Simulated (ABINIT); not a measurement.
# Quasiparticle gap of CsCdF3 (Pm-3m) in ABINIT, part 3 of 3

How does a plane-wave GW calculation on CsCdF3 (Pm-3m) run from the first input to the gap?

ABINIT 10.8.3; LDA and many-body steps on it, plane waves. Known limits of the many-body steps: not at the basis limit; d shell near the gap, gap tends to lie low; no spin-orbit coupling; coarse k mesh.

So far. Step 4 (Empty states on the mesh, 2×2×2 mesh, 92 bands): On this mesh the gap is 3.083 eV. Step 5 (Screening, 2×2×2 mesh, 84 bands, screening to 106.1 eV): Local fields lower ε∞ by 8 %. On a Γ-centred mesh this coarse the value itself is usually too large, while a short band sum pulls it down.

## 6. Self-energy, 2×2×2 mesh, 84 bands, screening to 106.1 eV

The self-energy is evaluated for the states that the input lists, and the levels follow from it, in one-shot runs by the linearised quasiparticle equation.

This step: G0W0 on LDA, plane waves, norm-conserving pseudopotentials.

run.abi

```
acell 3*1.0 Angstrom
rprim 
  4.486810680000 0.000000000000 0.000000000000
  0.000000000000 4.486810680000 0.000000000000
  0.000000000000 0.000000000000 4.486810680000
ntypat 3
znucl 55 48 9
natom 5
typat 1 2 3 3 3
xred 
  0.000000000000 0.000000000000 0.000000000000
  0.500000000000 0.500000000000 0.500000000000
  0.000000000000 0.500000000000 0.500000000000
  0.500000000000 0.000000000000 0.500000000000
  0.500000000000 0.500000000000 0.000000000000
pp_dirpath "pseudos"
pseudos "Cs.upf, Cd.upf, F.upf"
ecut 47
ngkpt 2 2 2
nshiftk 1
shiftk 0 0 0
kptopt 1
chksymbreak 0
istwfk *1
occopt 1
irdwfk 1
optdriver 4
nband 84
gwcalctyp 0
ecutsigx 47
symsigma 1
nkptgw 2
kptgw 
  0.5000000000 0.5000000000 0.5000000000
  0.0000000000 0.0000000000 0.0000000000
bdgw 
  24 28
  23 28
ecuteps 3.9
irdscr 1
ppmodel 1
indata_prefix "in"
outdata_prefix "out"
tmpdata_prefix "tmp"
```

Launch:

```sh
OMP_NUM_THREADS=1 mpirun -n 8 abinit run.abi > log
```

Numbers of over 12 decimals in the logs are rounded to 6 here.

The program printed:

```text
.Version 10.8.3 of ABINIT. v10.8.2 released Aug 2026.

 Symmetries : space group Pm -3 m (#221); Bravais cP (primitive cubic)
[... echo of the input left out ...]
== DATASET  1 ==================================================================
-   mpi_nproc: 8, omp_nthreads: 1 (-1 if OMP is not activated)

--- !DatasetInfo
iteration_state: {dtset: 1, }
dimensions: {natom: 5, nkpt: 4, mband: 84, nsppol: 1, nspinor: 1, nspden: 1, mpw: 9448, }
cutoff_energies: {ecut:  47.0, pawecutdg:  -1.0, }
electrons: {nelect:   5.00000000E+01, charge:   0.00000000E+00, occopt:   1.00000000E+00, tsmear:   1.00000000E-02, }

 SIGMA: Calculation of the GW corrections

 Based on a program developped by R.W. Godby, V. Olevano, G. Onida, and L. Reining.
 Incorporated in ABINIT by V. Olevano, G.-M. Rignanese, and M. Torrent.
.Using double precision arithmetic ; gwpc =  8

[... cell and pseudopotentials left out ...]
--------------------------------------------------------------------------------

 ==== K-mesh for the wavefunctions ====
 Number of points in the irreducible wedge :     4
[... list of points left out ...]
 Together with 48 symmetry operations and time-reversal symmetry
 yields     8 points in the full Brillouin Zone.

 ==== Q-mesh for screening function ====
 Number of points in the irreducible wedge :     4
[... list of points left out ...]
 Together with 48 symmetry operations and time-reversal symmetry
 yields     8 points in the full Brillouin Zone.

 vcoul_init : cutoff-mode = AUXILIARY_FUNCTION
 q-points for optical limit:   1
     1)      0.000010    0.000020    0.000030
 setmesh: FFT mesh size selected  =    54x   54x   54
          total number of points  =       157464

 Number of electrons calculated from density =   50.0000; Expected =   50.0000
 average of density, n =  0.082028
 r_s =    1.4277
 omega_plasma =   27.6271 [eV]

 === KS Band Gaps ===
  >>>> For spin  1
   Minimum direct gap =   4.1725 [eV], located at k-point      :   0.0000  0.0000  0.0000
   Fundamental gap    =   3.0826 [eV], Top of valence bands at :   0.5000  0.5000  0.5000
                                       Bottom of conduction at :   0.0000  0.0000  0.0000
 SIGMA fundamental parameters:
 PLASMON POLE MODEL  1
 number of plane-waves for SigmaX                 9435
 number of plane-waves for SigmaC and W            251
 number of plane-waves for wavefunctions          9435
 number of bands                                    84
 number of independent spin polarizations            1
 number of spinorial components                      1
 number of k-points in IBZ                           4
 number of q-points in IBZ                           4
 number of symmetry operations                      48
 number of k-points in BZ                            8
 number of q-points in BZ                            8
 number of frequencies for dSigma/dE                 9
 frequency step for dSigma/dE [eV]                0.25
 number of omega for Sigma on real axis              0
 max omega for Sigma on real axis  [eV]           0.00
 zcut for avoiding poles [eV]                     0.10

 EPSILON^-1 parameters (SCR file):
 dimension of the eps^-1 matrix on file            251
 dimension of the eps^-1 matrix used               251
 number of plane-waves for wavefunctions          9435
 number of bands                                    84
 number of q-points in IBZ                           4
 number of frequencies                               2
 number of real frequencies                          1
 number of imag frequencies                          1

 matrix elements of self-energy operator (all in [eV])

 Perturbative Calculation

--- !SelfEnergy_ee
iteration_state: {dtset: 1, }
kpoint     : [   0.500,    0.500,    0.500, ]
spin       : 1
KS_gap     :    7.032
QP_gap     :   10.042
Delta_QP_KS:    3.010
data: !SigmaeeData |
     Band     E0 <VxcDFT>   SigX SigC(E0)      Z dSigC/dE  Sig(E)    E-E0       E
       24   1.776 -25.210 -31.721   5.111   0.801  -0.248 -26.331  -1.121   0.655
       25   1.776 -25.210 -31.721   5.111   0.801  -0.248 -26.331  -1.121   0.655
       26   8.808 -10.170  -5.012  -2.991   0.872  -0.147  -8.281   1.889  10.697
       27   8.808 -10.170  -5.012  -2.991   0.872  -0.147  -8.281   1.889  10.697
       28   8.808 -10.170  -5.012  -2.991   0.872  -0.147  -8.281   1.889  10.697

--- !SelfEnergy_ee
iteration_state: {dtset: 1, }
kpoint     : [   0.000,    0.000,    0.000, ]
spin       : 1
KS_gap     :    4.172
QP_gap     :    7.631
Delta_QP_KS:    3.458
data: !SigmaeeData |
     Band     E0 <VxcDFT>   SigX SigC(E0)      Z dSigC/dE  Sig(E)    E-E0       E
       23   0.686 -21.440 -28.669   5.542   0.786  -0.272 -22.766  -1.326  -0.641
       24   0.686 -21.440 -28.669   5.542   0.786  -0.272 -22.766  -1.326  -0.641
       25   0.686 -21.440 -28.669   5.542   0.786  -0.272 -22.766  -1.326  -0.641
       26   4.858 -12.789  -7.394  -2.931   0.865  -0.156 -10.657   2.132   6.990
       27   9.186  -8.532  -3.718  -2.918   0.878  -0.138  -6.866   1.666  10.851
       28   9.186  -8.532  -3.718  -2.918   0.878  -0.138  -6.866   1.666  10.851

== END DATASET(S) ==============================================================
================================================================================

 -outvars: echo values of variables after computation  --------
           etotal      0.0000000000E+00
            nband          84
             nkpt           4
          spgroup         221
 [... the other variables as echoed above ...]

 Calculation completed.
```

Elapsed: 5 s, on 8 MPI ranks of Arm Neoverse V2, shared host; peak memory 1.4 GiB; 39 s of CPU time.

This step gave:

```yaml
g0w0_gap_on_the_points_computed: 6.335 eV
starting_gap_on_the_mesh: 3.083 eV
k_of_the_valence_top: 0.5, 0.5, 0.5
k_of_the_conduction_bottom: 0, 0, 0
z_at_the_valence_top: 0.801
z_at_the_conduction_bottom: 0.865
least_direct_g0w0_gap_on_the_computed_points: 7.631 eV
```

The gap on the mesh goes from 3.08 eV to 6.33 eV, a correction of +3.25 eV.

Limits: finite bands, cutoff and mesh; d shell near the gap, gap tends to lie low; no spin-orbit coupling; coarse k mesh. v1 is the top filled band, c1 the lowest empty one. The levels before and after the correction (eV, zero at the valence-band top of each column):

```csv
,conduction bottom,valence top
Kohn-Sham,3.08,0.00
G0W0,6.33,0.00
```

```csv
,level,energy (eV)
Kohn-Sham,(0.5 0.5 0.5) v2-v1,0.000
Kohn-Sham,(0.5 0.5 0.5) c1-c3,7.032
Kohn-Sham,Γ v3-v1,-1.090
Kohn-Sham,Γ c1,3.083
Kohn-Sham,Γ c2-c3,7.410
G0W0,(0.5 0.5 0.5) v2-v1,0.000
G0W0,(0.5 0.5 0.5) c1-c3,10.042
G0W0,Γ v3-v1,-1.296
G0W0,Γ c1,6.335
G0W0,Γ c2-c3,10.196
```

## 7. Where the time went

Times are wall times on 8 MPI ranks of Arm Neoverse V2, shared host, good to a factor of about two.

```csv
step,time,share,memory (GiB)
ground state,54 s,29 %,0.82
bands along the symmetry lines,78 s,41 %,0.82
empty states on the mesh,42 s,22 %,0.64
screening,11 s,6 %,2.2
self-energy,5 s,3 %,1.4
```

## 8. Summary of results

```json
{
 "LDA gap": "3.08 eV, indirect",
 "G0W0 gap on the mesh": "6.33 eV",
 "GW settings": "2×2×2 mesh, 84 bands, screening to 106.1 eV, Godby-Needs plasmon pole",
 "known limits": "not at the basis limit; d shell near the gap, gap tends to lie low; no spin-orbit coupling; coarse k mesh"
}
```

What this shows: G0W0 moves the gap on the mesh from 3.08 eV to 6.33 eV (+3.25 eV), with Z of 0.80 and 0.86 at the edges. Local fields lower the RPA ε∞ on this mesh from 2.93 to 2.70; a Γ-centred mesh this coarse tends to raise both, most where the direct gap is narrow, while a short band sum lowers them. Only 2 of the mesh's irreducible points were corrected, so a valley elsewhere could overtake. Bands and cutoff are finite, so the gap is not at the basis limit. The miss can reach some tenths of an eV and take either sign; the mesh is an error of its own. In the G0W0 run levels were corrected at 2 k points alone, so a gap called «on the mesh» is the least over those, and an edge elsewhere would be missed. The 2×2×2 mesh is coarse for this cell, which bears on the long-range parts of exchange and screening. This is the ideal cubic cell; many perovskites, halides above all, are cubic only on average, and local tilts or off-centring can widen the gap. A d shell, filled or nearly so, lies near the gap. One-shot GW converges very slowly in bands there, not always from below, and on a semilocal start the gap tends to come out low; starts rich in exact exchange can overshoot instead. The many-body steps are scalar-relativistic: spin-orbit coupling is not in them.

[Paths, hosts, dates, memory and timing lines, banners, echoed tables and standing remarks are left out of the program output.]

[Logs are printed without paths, hosts, clocks, repeated set-up lines and the standing remarks that a program may print on its own settings, such as how far it seeks lower states.]

[Runs of the session that timed out or met a known fault of the program may be left out.]

[Hosts, paths, dates, database ids (printed as entryN), source tags and the programs' standing remarks are cut or masked in the printed files.]

[G0W0 gaps are taken among the corrected bands and points alone; a level outside them can change the order at an edge.]

[Where the unnamed code stands beside ABINIT at settings called matched, ABINIT's density can come from a denser mesh and the files from another edition; pairs whose starting gaps differed by over 0.03 eV were left out, so agreement reads better than it is.]
